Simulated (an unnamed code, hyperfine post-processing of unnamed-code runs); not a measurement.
# Fermi-contact shifts in MnHO2

Wanted: contact shifts and dipolar anisotropies of 1H and 17O in paramagnetic MnHO2 at 320 K.

Program: the unnamed code. Level of theory: DFT, PBEsol+U, plane-wave PAW, default files (PAW set soft_2), collinear spin, scalar-relativistic. Results are calculated unless marked as measured.

**1. The starting structure**

Symmetry: Cm, No. 8, monoclinic system. Conventional cell: a = 5.659 Å, b = 2.888 Å, c = 4.752 Å, α = 90.00°, β = 107.53°, γ = 90.00°. Mn has 6 O at 1.92 to 2.31 Å nearest. Nearest to O lie 1 H at 1.41 Å and 3 Mn at 1.92 to 2.26 Å. O has 1 H at 1.08 Å and 3 Mn at 1.96 to 2.31 Å nearest. Nearest to H lie 1 O at 1.08 Å. Farther neighbours and most contacts between anions are not listed.

The cell is a computed entry of the Materials Project; it need not be the form that is stable at ambient conditions. The run's cell holds 8 atoms, a multiple of the primitive cell, so that one ion can be reversed against another. The atoms were relaxed beforehand at this level of theory at fixed cell, with all moments parallel.

**2. All moments parallel**

The hyperfine field is read from the state with all Mn moments parallel, which stands for the saturated paramagnet. A Hubbard U holds the open shell closer to the ion than the plain functional does, which changes how much spin reaches the ligands.

File input.yaml:

```yaml
crystal:
  lattice:
    - [0.0, -5.7762581, 0.0]
    - [-2.82967322, 1.44406452, 0.0]
    - [1.43125534, 0.0, -4.53135542]
  atoms:
    - { symbol: Mn, position: [0.4888136365, 0.9552546939, 0.0188860273], spin: 4.0 }
    - { symbol: Mn, position: [0.9888136365, 0.9552546939, 0.0188860273], spin: 4.0 }
    - { symbol: O, position: [0.1959346174, 0.7837284561, 0.2361299038] }
    - { symbol: O, position: [0.6959346174, 0.7837284561, 0.2361299038] }
    - { symbol: O, position: [0.2777741978, 0.111106302, 0.7835443212] }
    - { symbol: O, position: [0.7777741978, 0.111106302, 0.7835443212] }
    - { symbol: H, position: [0.2410018233, 0.964007648, 0.5462262677] }
    - { symbol: H, position: [0.7410018233, 0.964007648, 0.5462262677] }
magnetization:
  spin_polarized: true
kpoints:
  mp_grid: { grid: [4, 8, 5] }
scf:
  lower_state_search: "off"
  occupations: { method: fermi_dirac, width: 0.02 }
hamiltonian:
  xc: pbesol
  hubbard: [{ species: Mn, l: d, u_eff: 3.9 }]
output:
  efg:
    contact_densities: true
    quadrupole_moments_barn: { Mn: 0.33, O: -0.02558, H: 0.00285783 }
  forces: false
  write_density: true
  write_potential: true
  elf: true
  volumetric_format: npy
```

On the command line:

```sh
> dft run input.yaml --threads 4 --pin off --max-ram 8192MiB --backend cpu --events-out ev --progress --plain --runs-dir out
```

Numbers of over 12 decimals in the logs are rounded to 6 here.

Output:

```text
[a pick of lines, long numbers rounded; other set-up, energy and force rows are left out]
Functional definition: PBEsol
Crystal: 8 atoms, lattice volume = 74.065 Å³
Basis set: ecut = 420 eV, 1461 PW (Γ)
Symmetry: 2 space group operations
Magnetic group: BNS 8.32 (UNI 39), of the structure as read, at distance tolerance 4.2e-5 Å
k-points: 82 of 160 (time reversal used)
Functional: x = pbesol(κ = 0.804, μ = 0.123457), c = pbesol(β = 0.046)
SCF iter   1: F=—  HF=-10016.021442 eV  |F-HF|=—  |Δ(HF+E_count)|=         —  Δρ=1.34e-1 (↑1.34e-1 ↓1.05e-1)  dr2=4.51e1  dr2_m=5.33e-1  M=7.921 μB ∫|m|=8.016 μB  β_m=0.30  ethr=3.10e-3  ⟨swp⟩=6.1  Hψ=24771  notcnv=0
preconditioner: auto → Kerker (q_TF=auto, 2.604 Å⁻¹)  [metal: Δε(μ)=0.010 eV  Ē_g=12.937 eV  σ=0.020 eV  W_gap=0.12  n_scr=20 (ndim 8)  ℏωp=27.3 eV  f_vac=0.020  D(μ)=1.82/eV (n_scr^D=10)]
SCF iter   2: F=—  HF=-10010.323120 eV  |F-HF|=—  |Δ(HF+E_count)|=    5.70e0  Δρ=5.00e-2 (↑5.00e-2 ↓3.47e-2)  dr2=4.14e0  dr2_m=6.83e-1  M=8.000 μB ∫|m|=8.596 μB  β_m=0.30  ethr=3.10e-3  ⟨swp⟩=3.3  Hψ=15034  notcnv=0  defer=671
preconditioner: auto → Resta (q_TF=auto, 2.604 Å⁻¹)  ε∞=5.1  [insulator: Δε(μ)=0.141 eV  Ē_g=13.550 eV  σ=0.020 eV  W_gap=0.58  n_scr=20 (ndim 8)  ℏωp=27.3 eV  f_vac=0.010  D(μ)=0.63/eV (n_scr^D=2)  ε∞_Penn≈5.1]
SCF iter   3: F=—  HF=-10009.982235 eV  |F-HF|=—  |Δ(HF+E_count)|=   3.41e-1  Δρ=3.35e-2 (↑3.35e-2 ↓2.65e-2)  dr2=2.00e0  dr2_m=3.19e-1  M=8.000 μB ∫|m|=8.580 μB  β_m=0.65  ethr=3.10e-3  ⟨swp⟩=2.4  Hψ=8972  notcnv=0  defer=671
SCF iter   4: F=—  HF=-10010.028965 eV  |F-HF|=—  |Δ(HF+E_count)|=   4.67e-2  Δρ=1.02e-2 (↑1.02e-2 ↓9.11e-3)  dr2=2.49e-1  dr2_m=6.77e-3  M=8.000 μB ∫|m|=8.488 μB  β_m=0.64  ethr=3.10e-3  ⟨swp⟩=3.2  Hψ=11842  notcnv=0  defer=668
SCF iter   5: F=—  HF=-10010.016079 eV  |F-HF|=—  |Δ(HF+E_count)|=   1.29e-2  Δρ=9.18e-3 (↑9.18e-3 ↓3.64e-3)  dr2=9.34e-2  dr2_m=8.93e-3  M=8.000 μB ∫|m|=8.435 μB  β_m=0.71  ethr=4.45e-4  ⟨swp⟩=2.7  Hψ=11359  notcnv=0  defer=700
SCF iter   6: F=—  HF=-10010.022179 eV  |F-HF|=—  |Δ(HF+E_count)|=   6.10e-3  Δρ=3.88e-3 (↑3.88e-3 ↓3.41e-3)  dr2=2.40e-2  dr2_m=1.72e-3  M=8.000 μB ∫|m|=8.399 μB  β_m=0.66  ethr=1.67e-4  ⟨swp⟩=2.4  Hψ=9713  notcnv=0  defer=701
SCF iter   7: F=—  HF=-10010.023115 eV  |F-HF|=—  |Δ(HF+E_count)|=   9.36e-4  Δρ=1.75e-3 (↑1.75e-3 ↓8.87e-4)  dr2=3.29e-3  dr2_m=5.62e-4  M=8.000 μB ∫|m|=8.379 μB  β_m=0.69  ethr=4.29e-5  ⟨swp⟩=2.4  Hψ=10056  notcnv=0  defer=701
SCF iter   8: F=—  HF=-10010.025108 eV  |F-HF|=—  |Δ(HF+E_count)|=   1.99e-3  Δρ=6.07e-4 (↑5.19e-4 ↓6.07e-4)  dr2=9.20e-4  dr2_m=3.84e-5  M=8.000 μB ∫|m|=8.366 μB  β_m=0.72  ethr=5.88e-6  ⟨swp⟩=2.1  Hψ=10718  notcnv=0  defer=701
SCF iter   9: F=—  HF=-10010.025531 eV  |F-HF|=—  |Δ(HF+E_count)|=   4.23e-4  Δρ=2.02e-4 (↑9.65e-5 ↓2.02e-4)  dr2=4.75e-5  dr2_m=6.86e-6  M=8.000 μB ∫|m|=8.360 μB  β_m=0.77  ethr=1.64e-6  ⟨swp⟩=2.0  Hψ=9982  notcnv=0  defer=701
SCF iter  10: F=—  HF=-10010.025589 eV  |F-HF|=—  |Δ(HF+E_count)|=   5.76e-5  Δρ=4.53e-5 (↑4.53e-5 ↓3.04e-5)  dr2=2.10e-6  dr2_m=2.97e-7  M=8.000 μB ∫|m|=8.358 μB  β_m=0.88  ethr=8.49e-8  ⟨swp⟩=2.0  Hψ=9419  notcnv=0  defer=701
SCF iter  11: F=—  HF=-10010.025593 eV  |F-HF|=—  |Δ(HF+E_count)|=   4.61e-6  Δρ=7.93e-6 (↑7.93e-6 ↓7.58e-6)  dr2=1.35e-7  dr2_m=1.07e-8  M=8.000 μB ∫|m|=8.358 μB  β_m=0.94  ethr=3.74e-9  ⟨swp⟩=2.0  Hψ=9117  notcnv=0  defer=701
iter 12 met the thresholds in force, and the SCF goes on: an eigenvalue changes by 0.20 meV, over its tolerance of 0.07 meV (output.eigenvalues, Limitations)
SCF iter  12: F=-10010.025594 eV  HF=-10010.025594 eV  |F-HF|=5.46e-12  |Δ(HF+E_count)|=   4.56e-7  Δρ=4.57e-6 (↑4.57e-6 ↓1.64e-6)  dr2=2.34e-8  dr2_m=2.37e-9  M=8.000 μB ∫|m|=8.358 μB  β_m=0.97  ethr=1.79e-10  ⟨swp⟩=9.6  Hψ=23260  notcnv=0
SCF iter  13: F=-10010.025594 eV  HF=-10010.025594 eV  |F-HF|=2.18e-11  |Δ(HF+E_count)|=   1.37e-8  Δρ=6.77e-7 (↑4.63e-7 ↓6.77e-7)  dr2=4.07e-10  dr2_m=1.05e-10  M=8.000 μB ∫|m|=8.358 μB  ethr=4.18e-11  ⟨swp⟩=1.1  Hψ=15944  notcnv=0
SCF 1 converged in 13 iterations: F = -10010.025594 eV  dr2 = 4.07e-10
SCF converged after 13 iterations
an eigenvalue changed by more than its tolerance at an iteration that met the thresholds in force, so the SCF went on 1 time: the last check found none over its tolerance
Magnetization: 8.0000 μB (32.0000 up, 24.0000 down)
Absolute magnetization: 8.3742 μB (∫|ρ↑−ρ↓|, with the PAW one-centre terms)
Per-site moments (μB) at R_I (Å): [(3.364566, 0.792218), (3.364566, 0.792218), (-0.010155, 0.580272), (-0.010155, 0.580272), (0.002555, 0.444714), (0.002555, 0.444714), (0.00566231, 0.444714), (0.00566231, 0.444714)]
Free energy (F): -10010.025594 eV
Fermi energy:    8.301112 eV
--- PAW observables at the nuclei: V_zz in 10²¹ V/m², potentials from the cell's mean, atoms counted from 1 ---
  atom   1  Mn V_zz =    +2.180405   η = 0.1228   by run symmetry: allowed   C_q = +17.3982 MHz
            electrostatic potential = -3025.860120 V   contact ρ = 87589.433716 e/Å³   contact ρ_s (e/Å³): all electrons -1.673651, valence +6.841898
  atom   2  Mn V_zz =    +2.180405   η = 0.1228   by run symmetry: allowed   C_q = +17.3982 MHz
            electrostatic potential = -3025.860120 V   contact ρ = 87589.433716 e/Å³   contact ρ_s (e/Å³): all electrons -1.673651, valence +6.841898
  atom   3  O  V_zz =    -3.914029   η = 0.1467   by run symmetry: allowed   C_q = +2.4209 MHz
            electrostatic potential = -621.970883 V   contact ρ = 2143.722321 e/Å³   contact ρ_s (e/Å³): all electrons +0.589028, valence +0.549899
  atom   4  O  V_zz =    -3.914029   η = 0.1467   by run symmetry: allowed   C_q = +2.4209 MHz
            electrostatic potential = -621.970883 V   contact ρ = 2143.722321 e/Å³   contact ρ_s (e/Å³): all electrons +0.589028, valence +0.549899
  atom   5  O  V_zz =    +5.831912   η = 0.6166   by run symmetry: allowed   C_q = -3.6072 MHz
            electrostatic potential = -621.486782 V   contact ρ = 2142.196423 e/Å³   contact ρ_s (e/Å³): all electrons +0.614678, valence +0.601690
  atom   6  O  V_zz =    +5.831912   η = 0.6166   by run symmetry: allowed   C_q = -3.6072 MHz
            electrostatic potential = -621.486782 V   contact ρ = 2142.196423 e/Å³   contact ρ_s (e/Å³): all electrons +0.614678, valence +0.601690
  atom   7  H  V_zz =    +1.315923   η = 0.0791   by run symmetry: allowed   C_q = +0.0909 MHz
            electrostatic potential = -39.591144 V   contact ρ = 2.305895 e/Å³   contact ρ_s (e/Å³): all electrons +0.039539, valence +0.039612
  atom   8  H  V_zz =    +1.315923   η = 0.0791   by run symmetry: allowed   C_q = +0.0909 MHz
            electrostatic potential = -39.591144 V   contact ρ = 2.305895 e/Å³   contact ρ_s (e/Å³): all electrons +0.039539, valence +0.039612
--- Band table (eV; the first three rows and the last of 164) ---
  k-point 0 ↑: bands = ["-73.8373", "-73.8279", "-42.8090", "-42.7445", "-42.7332", "-42.7057", "-42.4876", "-42.4799", "-12.1381", "-11.1889", "-9.8010", "-9.6912", "-1.4835", "0.2452", "0.5416", "1.0854", "1.6080", "2.1497", "2.8532", "3.1096", "3.4369", "3.6300", "3.8159", "3.8429", "4.0440", "4.7596", "5.0296", "5.6050", "5.6211", "6.0830", "7.4543", "7.9336", "9.3397", "9.9065", "11.8555", "15.3567", "15.8663", "17.6208", "18.8370", "20.1051"]
  k-point 1 ↑: bands = ["-73.8373", "-73.8279", "-42.8090", "-42.7446", "-42.7332", "-42.7057", "-42.4876", "-42.4799", "-11.9995", "-11.1991", "-9.9555", "-9.7902", "-0.9816", "-0.0240", "0.8726", "1.0648", "1.7228", "2.1188", "2.8731", "3.0078", "3.4311", "3.5349", "3.5595", "3.6513", "4.1566", "4.6687", "5.0921", "5.7097", "5.7200", "5.8808", "7.3863", "7.8506", "9.1940", "9.8256", "12.4339", "15.2646", "15.6669", "17.6772", "18.5894", "19.6269"]
  k-point 2 ↑: bands = ["-73.8373", "-73.8278", "-42.8089", "-42.7447", "-42.7333", "-42.7057", "-42.4876", "-42.4799", "-11.6785", "-11.2152", "-10.4631", "-9.7731", "-0.2219", "0.1773", "1.0455", "1.1783", "1.9204", "2.0702", "2.1324", "2.9008", "3.2616", "3.2858", "3.4233", "3.6430", "4.2192", "4.6140", "5.2218", "5.6794", "5.8821", "5.9462", "7.1068", "7.6902", "9.0444", "9.6873", "13.2748", "14.7503", "16.4895", "17.4951", "18.0907", "18.4765"]
  k-point 81 ↓: bands = ["-69.5578", "-69.5578", "-38.7906", "-38.7906", "-38.7562", "-38.7562", "-37.8995", "-37.8995", "-11.2047", "-11.1317", "-9.8476", "-9.7404", "0.4678", "0.6289", "2.7696", "2.8763", "3.2955", "3.3126", "3.7641", "3.8093", "4.6914", "4.7023", "5.2060", "5.4279", "10.9274", "10.9322", "11.1642", "11.1987", "11.3841", "11.4223", "11.6642", "11.6878", "12.1166", "12.1569", "16.8895", "16.9238", "18.5396", "18.6149", "19.3140", "19.3905"]
Occupation matrices written to <dir>
```

It took 12 s on 4 threads of AMD EPYC 9R14 (Zen 4), shared host; peak memory 0.71 GiB.

The cell holds 8.00 μB on 2 Mn, so S = 2.00. The contact field is B = (2μ₀/3) μB ρ_s, 7.769 T for 1 e/Å³, and A_iso = γB/(2πS) sums over all ions. The valence part leaves out the polarisation of the shells that the files keep in the core (H has none; for Li and Na most or all inner electrons count as valence):

| site | atom | atoms in cell | links to Mn | field (T) | valence part (T) | A_iso (MHz) |
| --- | --- | --- | --- | --- | --- | --- |
| H | 7 | 2 | 3 Mn through links of 121° (3) | 0.307 | 0.308 | 6.54 |
| O(1) | 3 | 2 | bonded to 3 Mn at 1.92 to 2.26 Å | 4.58 | 4.27 | -13.2 |
| O(2) | 5 | 2 | bonded to 3 Mn at 1.96 to 2.31 Å | 4.78 | 4.67 | -13.8 |

Spin density in the ac plane at fractional y = 0.955, with atoms of Mn and H within 0.2 Å of it.

Values in e/Å³, 13 rows by 16 columns, each cell a mean:
```
2.7 0.7 0.1 0.0 0.0 0.1 0.6 2.4 2.7 0.7 0.1 0.0 0.0 0.1 0.6 2.3
0.5 0.2 0.0 0.0 0.0 0.0 0.1 0.5 0.5 0.2 0.0 0.0 0.0 0.0 0.1 0.5
0.1 0.0 0.0 0.0 0.0 0.0 0.0 0.1 0.1 0.0 0.0 0.0 0.0 0.0 0.0 0.1
0.0 0.0 0.0 0.0 0.0 0.0 0.0 0.0 0.0 0.0 0.0 0.0 0.0 0.0 0.0 0.0
0.0 0.0 0.0 0.0 0.0 0.0 0.0 0.0 0.0 0.0 0.0 0.0 0.0 0.0 0.0 0.0
0.0 0.0 0.0 0.0 0.0 0.0 0.0 0.0 0.0 0.0 0.0 0.0 0.0 0.0 0.0 0.0
0.0 0.0 0.0 0.0 0.0 0.0 0.0 0.0 0.0 0.0 0.0 0.0 0.0 0.0 0.0 0.0
0.0 0.0 0.0 0.0 0.0 0.0 0.0 0.0 0.0 0.0 0.0 0.0 0.0 0.0 0.0 0.0
0.0 0.0 0.0 0.0 0.1 0.0 0.0 0.0 0.0 0.0 0.0 0.0 0.0 0.0 0.0 0.0
0.1 0.0 0.0 0.0 0.0 0.0 0.0 0.1 0.1 0.0 0.0 0.0 0.0 0.0 0.0 0.1
0.6 0.2 0.0 0.0 0.0 0.0 0.1 0.5 0.6 0.2 0.0 0.0 0.0 0.0 0.1 0.5
2.9 0.8 0.2 0.0 0.0 0.1 0.6 2.4 2.8 0.8 0.1 0.0 0.0 0.1 0.6 2.4
6.0 1.9 0.3 0.0 0.0 0.2 1.4 5.3 5.9 2.0 0.3 0.0 0.0 0.2 1.4 5.2
```
Columns run along a (5.8 Å), rows up along c (4.8 Å). Atoms in or near the plane, at fractional coordinates: Mn at (0.49, 0.02), Mn at (0.99, 0.02), H at (0.24, 0.55), H at (0.74, 0.55).

**3. Spin flips**

Above the ordering point the moments are not free: their couplings set the Weiss constant, which scales every shift. Reversing one ion measures these couplings, and shows at once how much of each shift that ion sends.

input.yaml, the sections that differ from step 2:

```yaml
crystal:
  lattice:
    - [0.0, -5.7762581, 0.0]
    - [-2.82967322, 1.44406452, 0.0]
    - [1.43125534, 0.0, -4.53135542]
  atoms:
    - { symbol: Mn, position: [0.4888136365, 0.9552546939, 0.0188860273], spin: -3.4 }
    - { symbol: Mn, position: [0.9888136365, 0.9552546939, 0.0188860273], spin: 3.4 }
    - { symbol: O, position: [0.1959346174, 0.7837284561, 0.2361299038] }
    - { symbol: O, position: [0.6959346174, 0.7837284561, 0.2361299038] }
    - { symbol: O, position: [0.2777741978, 0.111106302, 0.7835443212] }
    - { symbol: O, position: [0.7777741978, 0.111106302, 0.7835443212] }
    - { symbol: H, position: [0.2410018233, 0.964007648, 0.5462262677] }
    - { symbol: H, position: [0.7410018233, 0.964007648, 0.5462262677] }
output:
  efg:
    contact_densities: true
    quadrupole_moments_barn: { Mn: 0.33, O: -0.02558, H: 0.00285783 }
  forces: false
# magnetization, kpoints, scf, hamiltonian: as in step 2
```

Output:

```text
[a pick of lines, long numbers rounded; other set-up, energy and force rows are left out]
[...]
atom   1  Mn V_zz =    +2.151167   η = 0.2421   by run symmetry: allowed   C_q = +17.1649 MHz
[...]
atom   2  Mn V_zz =    +2.151167   η = 0.2421   by run symmetry: allowed   C_q = +17.1649 MHz
[...]
atom   3  O  V_zz =    -3.533524   η = 0.3263   by run symmetry: allowed   C_q = +2.1856 MHz
[...]
atom   4  O  V_zz =    -3.533524   η = 0.3263   by run symmetry: allowed   C_q = +2.1856 MHz
[...]
atom   5  O  V_zz =    +5.725787   η = 0.6861   by run symmetry: allowed   C_q = -3.5415 MHz
[...]
atom   6  O  V_zz =    +5.725787   η = 0.6861   by run symmetry: allowed   C_q = -3.5415 MHz
[...]
atom   7  H  V_zz =    +1.311428   η = 0.0817   by run symmetry: allowed   C_q = +0.0906 MHz
[...]
atom   8  H  V_zz =    +1.311428   η = 0.0817   by run symmetry: allowed   C_q = +0.0906 MHz
[...]
Occupation matrices written to <dir>
```

The job ended after 5.7 s (4 threads; peak memory 0.68 GiB; 20 s of CPU time).

The parallel state has -10010.0256 eV at zero smearing. Each flip reverses one ion with all its periodic images. It gives an energy and, by half the change of the contact field, the share of that set of ions in each shift at 320 K (ppm; atoms of one site can get unlike shares):

| atom reversed | energy (eV) | change (meV) | H | O(1) | O(2) |
| --- | --- | --- | --- | --- | --- |
| Mn1 | -10010.0799 | -54.3 | 597 / 693 | 1710 / 17500 | 1700 / 18400 |

In mean-field theory Θ = ΔE (S + 1) / (6 S k_B): Θ = -158 K. Couplings between an ion and its own images are missing, and in this cell images lie no farther than 1.2 times the shortest distance between magnetic ions, so couplings that may matter are lost and this Θ is not relied on. Θ = 0 is used for the shifts.

**4. The ladder of functionals**

Spin transfer to the ligands hangs on how far the functional delocalises the open shell, so other levels show how much the fields depend on it.

Contact fields (T) with all moments parallel; times on 4 threads of AMD EPYC 9R14 (Zen 4), shared host. HSE06 ran on a 3×5×3 mesh, against 4×8×5 for the first row.

| level | moment (μB) | time | H | O(1) | O(2) |
| --- | --- | --- | --- | --- | --- |
| PBEsol +U Mn 3.9 eV | 8.00 | 12 s | 0.307 | 4.58 | 4.78 |
| PBEsol | 8.00 | 9.4 s | 0.343 | 6.67 | 7.10 |
| HSE06 | 8.00 | 42 s | 0.243 | 4.99 | 4.93 |

Not finished: PBEsol+U on JTH files (refused after 0.04 s).

**5. From fields to shifts**

The shift is δ = B · g μB (S + 1) / (3 k_B (T − Θ)) with g = 2; at 320 K and Θ = 0 K one tesla gives 4198 ppm. The anisotropy is a sum over point dipoles on the Mn ions, scaled alike; on atoms bound to Mn, spin in their own p shell adds an anisotropy that this leaves out.

| site | nucleus | δ_iso (ppm) | with the calculated Θ | reduced anisotropy (ppm) | asymmetry |
| --- | --- | --- | --- | --- | --- |
| H | 1H | 1290 | 864 | 2910 | 0.14 |
| O(1) | 17O | 19200 | 12900 | -2260 | 0.56 |
| O(2) | 17O | 20000 | 13400 | -1880 | 0.47 |

The reduced anisotropy is δ_zz − δ_iso, with zz the principal value farthest from δ_iso. The Weiss constant adds its own doubt: exchange couplings from semilocal functionals with a U can miss even their sign, and a Θ lower by 100 K would lower every shift by 24 %.

1H MAS at 2.35 T (100.1 MHz), 30 kHz, 320 K; contact and dipolar shift alone, no orbital or quadrupolar part; lines under 1.5 % of the strongest are left out. Lines of the NMR spectrum (strongest = 100):

| position (ppm) | label | intensity |
| --- | --- | --- |
| -809.1 | H -7 | 3.9 |
| -509.3 | H -6 | 14 |
| -209.5 | H -5 | 47 |
| 90.3 | H -4 | 100 |
| 390.2 | H -3 | 89 |
| 690.0 | H -2 | 62 |
| 989.8 | H -1 | 28 |
| 1289.7 | H centre | 33 |
| 1589.5 | H +1 | 37 |
| 1889.3 | H +2 | 36 |
| 2189.1 | H +3 | 26 |
| 2489.0 | H +4 | 29 |
| 2788.8 | H +5 | 20 |
| 3088.6 | H +6 | 32 |
| 3388.5 | H +7 | 30 |
| 3688.3 | H +8 | 22 |
| 3988.1 | H +9 | 12 |
| 4287.9 | H +10 | 5.5 |
| 4587.8 | H +11 | 2.0 |

**6. Results**

```yaml
spin_of_mn: 2.00
weiss_constant_mean_field_rough_not_used: -158 K
1h_contact_shift_at_320_k_theta_0_k: 1290 ppm
17o_contact_shift_at_320_k_theta_0_k: 19200, 20000 ppm
```

What this shows: At 320 K the Mn moments shift 1H on H by 1290 ppm, 17O on O(1) by 19200 ppm and 17O on O(2) by 20000 ppm, scaled with a pure Curie law. No measured Weiss constant is at hand, and the one from single flips is too rough to scale with, so the shifts are given for a pure Curie law; each 30 K of Θ would move them by about 9 %. The calculated Θ of -158 K would multiply them by 0.67. Over the levels shown that keep the moment, the field at H runs from 0.243 T (HSE06) to 0.343 T (PBEsol). 2 further runs of this session (trial settings, or flips that did not finish) are not shown. All this holds only well above the ordering temperature and the strongest exchange, neither of which is computed. The orbital (chemical) shift and the pseudocontact shift from g anisotropy are not included. For anions bound to the magnetic ion the point-dipole anisotropy lacks the spin in their own p orbitals, and their lines are broad and relax fast. The dipole sum is for a spherical crystallite; bulk susceptibility, which broadens real lines, and quadrupolar couplings are left out.

[Logs are printed without paths, hosts, clocks, repeated set-up lines and the standing remarks that a program may print on its own settings, such as how far it seeks lower states.]

[Hosts, paths, dates, database ids (printed as entryN), source tags and the programs' standing remarks are cut or masked in the printed files.]
